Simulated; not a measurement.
## BiOBr (P4/nmm): the dielectric response by several routes

Aim: the electronic dielectric constant of BiOBr (P4/nmm) by perturbation theory, a sum over states and the RPA step of G0W0.

Main program and level: unnamed code; linear response on LDA, plane waves, PAW.

Most raw output is cut from this account.

The database entry behind the starting cell differs from later determinations by our own check (0.1 to 0.3 % short, probably kX units), so it need not match the best structure at ambient conditions.

### Step 1. Starting point

It takes space group P4/nmm (No. 129, tetragonal). The conventional cell has a = 3.916 Å, b = 3.916 Å, c = 8.077 Å, α = 90.00°, β = 90.00°, γ = 90.00°. Nearest to Bi lie 4 O at 2.32 Å and 4 Br at 3.18 Å. Nearest to Br lie 4 Bi at 3.18 Å. O has 4 Bi at 2.32 Å nearest. Farther neighbours and most contacts between anions are not listed.

Structure file:

```cif
data_structure
_symmetry_space_group_name_H-M 'P 1'
_symmetry_Int_Tables_number 1
_cell_length_a 3.9160
_cell_length_b 3.9160
_cell_length_c 8.0770
_cell_angle_alpha 90.000
_cell_angle_beta 90.000
_cell_angle_gamma 90.000
_cell_volume 123.86
loop_
_atom_site_label
_atom_site_type_symbol
_atom_site_fract_x
_atom_site_fract_y
_atom_site_fract_z
_atom_site_occupancy
Bi1 Bi 0.00000 0.50000 0.15400 1
Bi2 Bi 0.50000 0.00000 0.84600 1
Br3 Br 0.00000 0.50000 0.65300 1
Br4 Br 0.50000 0.00000 0.34700 1
O5 O 0.00000 0.00000 0.00000 1
O6 O 0.50000 0.50000 0.00000 1
```

The cell and positions come from the Crystallography Open Database and are kept as given unless a step says otherwise. Spin-orbit coupling is left out unless a step names it. The default PAW set here is soft_2. Its files were made with PBE.

### Step 2. Response to a homogeneous field

The response to a uniform field gives ε∞, a yardstick for the screening that GW builds on its mesh.

This step: dielectric response by perturbation theory, LDA, plane waves, PAW.

input.yaml

```yaml
crystal:
  lattice:
    - [3.916, 0.0, 0.0]
    - [0.0, 3.916, 0.0]
    - [0.0, 0.0, 8.077]
  atoms:
    - { symbol: Bi, position: [0.0, 0.5, 0.154] }
    - { symbol: Bi, position: [0.5, 0.0, 0.846] }
    - { symbol: Br, position: [0.0, 0.5, 0.653] }
    - { symbol: Br, position: [0.5, 0.0, 0.347] }
    - { symbol: O, position: [0.0, 0.0, 0.0] }
    - { symbol: O, position: [0.5, 0.5, 0.0] }
kpoints:
  mp_grid: { grid: [6, 6, 4] }
hamiltonian:
  xc: lda
scf:
  occupations: { method: fixed }
dielectric: {}
```

The run is started by

```console
$ dft run input.yaml --threads 3 --pin off --max-ram 64512MiB --backend cuda --events-out ev --progress --plain --runs-dir out --devices 1 --max-vram 24GiB  # rebuilt from the run's record
```

The job ended after 27 s (1 × NVIDIA H100 80GB HBM3 (shared by 3 runs) with 3 threads of AMD EPYC 7R13 (Zen 3), shared host; peak memory 1.9 GiB).

Numbers from this step:

```yaml
stated_error_of_eps_infinity: 0.03
```

One over ε∞ averages 0.15, under the quarter of exact exchange in PBE0, which by this rule of thumb may open the gap too far.

High-frequency dielectric tensor:

```
7.60 0.00 0.00
0.00 7.60 0.00
0.00 0.00 5.67
```

Born effective charge (e), principal values of the symmetric part by kind of site:

```tsv
atom	atoms with these values	low	middle	high	mean
Bi1	2	3.45	5.67	5.67	4.93
Br3	2	-2.13	-2.13	-1.21	-1.82
O5	2	-3.54	-3.54	-2.24	-3.11
```

In full for Br3:

```
-2.13  0.00  0.00
 0.00 -2.13  0.00
 0.00  0.00 -1.21
```

### Step 3. Independent-particle spectrum

The independent-particle spectrum shows where the oscillator strength lies, before excitons and local fields.

This step: independent-particle optics on LDA, plane waves, PAW.

Changes to input.yaml since step 2:

```diff
@@ -18,2 +18,4 @@
   occupations: { method: fixed }
-dielectric: {}
+  n_extra_bands: 84
+output:
+  optics: { e_range: [0, 25], de: 0.1, sigma: 0.2 }
```

Wall time 15 s (1 × NVIDIA H100 80GB HBM3 (shared by 3 runs) with 3 threads); peak memory 1.8 GiB; 26 s of CPU time.

This step gave:

| Property | Result |
| --- | --- |
| ε∞ without local fields (xx, yy, zz) | 8.150, 8.150, 6.780 |
| electrons in the f-sum (xx, yy, zz) | 53.90, 53.90, 53.87 |
| bands in the explicit sum (the static value is completed to all bands) | 112 |

The sum gives ε∞ = 8.15 and 6.78 without local fields.

The ε₂ has structure finer than the step of the table below, so its rows give means over 1 eV, whole bins alone (the curve runs from 0 to 25 eV). Peaks (eV: height): xx=yy 4.8: 17.8; zz 4.6: 11.1, 5.8: 9.96, 9.8: 6.42.

Independent particles, no local fields, Gaussian width 0.2 eV. Table of ε₂ by photon energy; means over each step:

```tsv
photon energy (eV)	xx=yy	zz
1	0	0
2	0.0118	0.0419
3	2.61	1.65
4	11.7	7.59
5	15.3	9.73
6	8.90	7.66
7	4.09	3.76
8	2.45	2.89
9	2.72	4.24
10	3.38	5.89
11	2.24	3.27
12	2.17	2.59
13	1.97	2.11
14	1.92	1.42
15	1.64	1.15
16	1.26	1.01
17	0.827	0.819
18	0.802	0.653
19	0.622	0.517
20	0.463	0.427
21	0.343	0.384
22	0.298	0.363
23	0.241	0.368
24	0.207	0.347
```

Independent particles, no local fields, Gaussian width 0.2 eV. The loss function by photon energy; read off at these points:

```tsv
photon energy (eV)	xx=yy	zz
2.0	5.4e-6	3.7e-5
3.0	0.00803	0.0121
4.0	0.0367	0.0433
5.0	0.0616	0.0897
6.0	0.0940	0.117
7.0	0.177	0.263
8.0	0.382	0.287
8.6	0.465	0.250
9.0	0.340	0.125
10.0	0.261	0.163
11.0	0.400	0.280
12.0	0.441	0.355
13.0	0.492	0.432
14.0	0.534	0.529
15.0	0.583	0.787
16.0	0.701	0.918
17.0	1.18	1.15
18.0	1.18	1.54
19.0	1.59	1.92
19.4	1.85	2.01
20.0	2.12	1.59
20.6	2.34	1.49
21.0	2.08	1.32
22.0	1.43	0.975
23.0	0.913	0.817
24.0	0.504	0.527
25.0	0.383	0.522
```

### Step 4. RPA screening from the G0W0 run

G0W0 replaces the xc potential by the self-energy, built once from these orbitals. Only a window of levels is corrected, while the sums run over the empty bands that the input names.

This step: G0W0 on LDA, plane waves, PAW.

input.yaml, the sections that differ from step 3:

```yaml
kpoints:
  mp_grid: { grid: [4, 4, 2] }
scf:
  occupations: { method: fixed }
gw:
  n_empty_bands: 1111
  ecut_chi: 250.0
  qp_bands: [v2, c2]
  qp_kpoints: band_edges
  screening: { model: contour_deformation }
# crystal, hamiltonian: as in step 3
# output: removed
```

Elapsed: 57 s, on 1 × NVIDIA H100 80GB HBM3 (shared by 3 runs) with 3 threads; peak memory 3.9 GiB.

This step gave:

```yaml
bands_summed: 1139
rpa_eps_infinity_on_this_mesh_eigenvalues: 5.565, 7.516, 7.516
plane_waves_in_the_screening_matrix: 1109
g0w0_gap_on_the_mesh: 3.285 eV
k_of_the_valence_top: 0, -0.5, -0.5
k_of_the_conduction_bottom: 0, 0, -0.5
starting_gap_on_the_mesh: 2.159 eV
least_direct_g0w0_gap_on_the_computed_points: 3.487 eV
```

The gap on the mesh goes from 2.16 eV to 3.29 eV, a correction of +1.13 eV. Between the two edge states, bare exchange in place of the xc potential would open the gap by 7.02 eV, and correlation takes back 5.89 eV.

Mean over the mesh in bins of 0.25 1/Å. Static inverse dielectric function, diagonal against length of q+G:

```tsv
length of q+G (Å⁻¹)	static inverse dielectric function, diagonal
0.51	0.215
0.73	0.271
0.96	0.338
1.24	0.419
1.48	0.487
1.75	0.557
2.03	0.626
2.26	0.676
2.52	0.725
2.77	0.765
3.01	0.798
3.25	0.827
3.50	0.852
3.75	0.874
4.01	0.894
4.26	0.910
4.50	0.924
4.75	0.935
5.00	0.945
5.26	0.953
5.51	0.960
5.75	0.965
6.00	0.970
6.25	0.975
6.50	0.978
6.75	0.981
7.00	0.984
7.26	0.987
7.50	0.989
7.75	0.991
7.99	0.992
```

### Step 5. The values together

Times are wall times on 1 × NVIDIA H100 80GB HBM3 (shared by 3 runs) with 3 threads of AMD EPYC 7R13 (Zen 3), shared host, good to a factor of about two.

```tsv
method	mesh	ε∞, low	middle	high	mean	time
perturbation theory (local fields and xc kernel)	6×6×4 (response on 256 points)	5.67	7.60	7.60	6.95	27 s
sum over states (no local fields)	6×6×4	6.78	8.15	8.15	7.69	15 s
RPA with local fields, on the GW mesh	4×4×2	5.56	7.52	7.52	6.87	57 s
```

### Step 6. Summary of results

| Quantity | Value |
| --- | --- |
| perturbation theory (local fields and xc kernel) | 5.67, 7.60, 7.60 |
| sum over states (no local fields) | 6.78, 8.15, 8.15 |
| RPA with local fields, on the GW mesh | 5.56, 7.52, 7.52 |

In words: Mean Born effective charge: Bi1 4.93, Br3 -1.82, O5 -3.11 e. The ε₂ (xx=yy) has its highest peak at 4.8 eV. The loss function (xx=yy) has its highest peak at 20.6 eV. The sum without local fields gives 7.69 in the mean against 6.95 by perturbation theory; local fields lower ε∞ and the xc kernel gives part of it back, though the sum also carries the error of its own mesh. The RPA values on the 4×4×2 mesh average 0.99 times those of perturbation theory (means 6.87 and 6.95, which can hide unlike anisotropies). Without the xc kernel RPA should lie a little lower, and the mean does, by little. Ions are clamped, so the lattice part of the static constant is not in these numbers.

[Paths, hosts, dates, memory and timing lines, banners, echoed tables and standing remarks are left out of the program output.]

[Logs are printed without paths, hosts, clocks, repeated set-up lines and the standing remarks that a program may print on its own settings, such as how far it seeks lower states.]

[Runs of the session that timed out or met a known fault of the program may be left out.]

[Cells called generated may have been cut or substituted from an entry of the Crystallography Open Database or the Materials Project.]

[Hosts, paths, dates, database ids (printed as entryN), source tags and the programs' standing remarks are cut or masked in the printed files.]
